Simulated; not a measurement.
**FeS2 (Pnnm): how ε∞ follows the gap**

The empty bands of FeS2 (Pnnm) are shifted up rigidly by Δ, and ε∞ along x is computed for each shift. x, y and z are the Cartesian axes of the input cell.

Cell: a, b, c = 4.440, 5.390, 3.370 Å (primitive vectors), 6 atoms.

Method: PBE, independent particles, k-mesh 8×6×10 with interpolation inside its cells, Gaussian parameter 0.1 eV.

Launch of the response step: `dft run input.yaml --threads 4 --pin off --max-ram 8192MiB --backend cpu --events-out ev --progress --plain --runs-dir out`. The series took 15.9 min in all, on 4 threads of AMD EPYC (Zen 3), with other jobs on the host.

```
Δ (eV)  ε∞ along x
  0.00      22.284
  0.40           ?
  0.80      17.543
  1.20      15.989
  1.60      14.738
  2.00      13.704
```

With one effective transition at E₀ and fixed dipole strength, ε∞ − 1 = A/(E₀ + Δ), so 1/(ε∞ − 1) is linear in Δ.

Working, on the rows shown:

| x = Δ (eV) | y = 1/(ε∞ − 1) |
| --- | --- |
| 0 | 0.0469836 |
| 0.8 | 0.0604485 |
| 1.2 | 0.0667156 |
| 1.6 | 0.0727908 |
| 2 | 0.0787154 |

Means: x̄ = 1.12, ȳ = 0.065131. Σ(x − x̄)(y − ȳ) = 0.03758, Σ(x − x̄)² = 2.368. Slope = 0.03758 / 2.368 = 0.01587; intercept = ȳ − slope · x̄ = 0.047356. Turned back into ε∞ along x, the line misses the rows shown by at most 0.17.

Q: Fill in the last column of the withheld row.

A: At x = 0.4 the line gives y = 0.053704, that is 19.621. The run gave 19.548, so the interpolation is off by 0.073, 0.8 % of the range in the table.

Refitted with all rows, the slope is 0.01583 and the intercept 0.047436. These give E₀ = intercept/slope = 3.0 eV, far above the least direct gap of 1.17 eV: most of the screening comes from transitions well over the edge. Over the first step ε∞ falls by 31 % per eV. The cell comes from an older database entry, whose edges can be off by a per cent or so. Excitons are left out and so are local fields; PBE gaps are as a rule too small.

[Logs are printed without paths, hosts, clocks, repeated set-up lines and the standing remarks that a program may print on its own settings, such as how far it seeks lower states.]
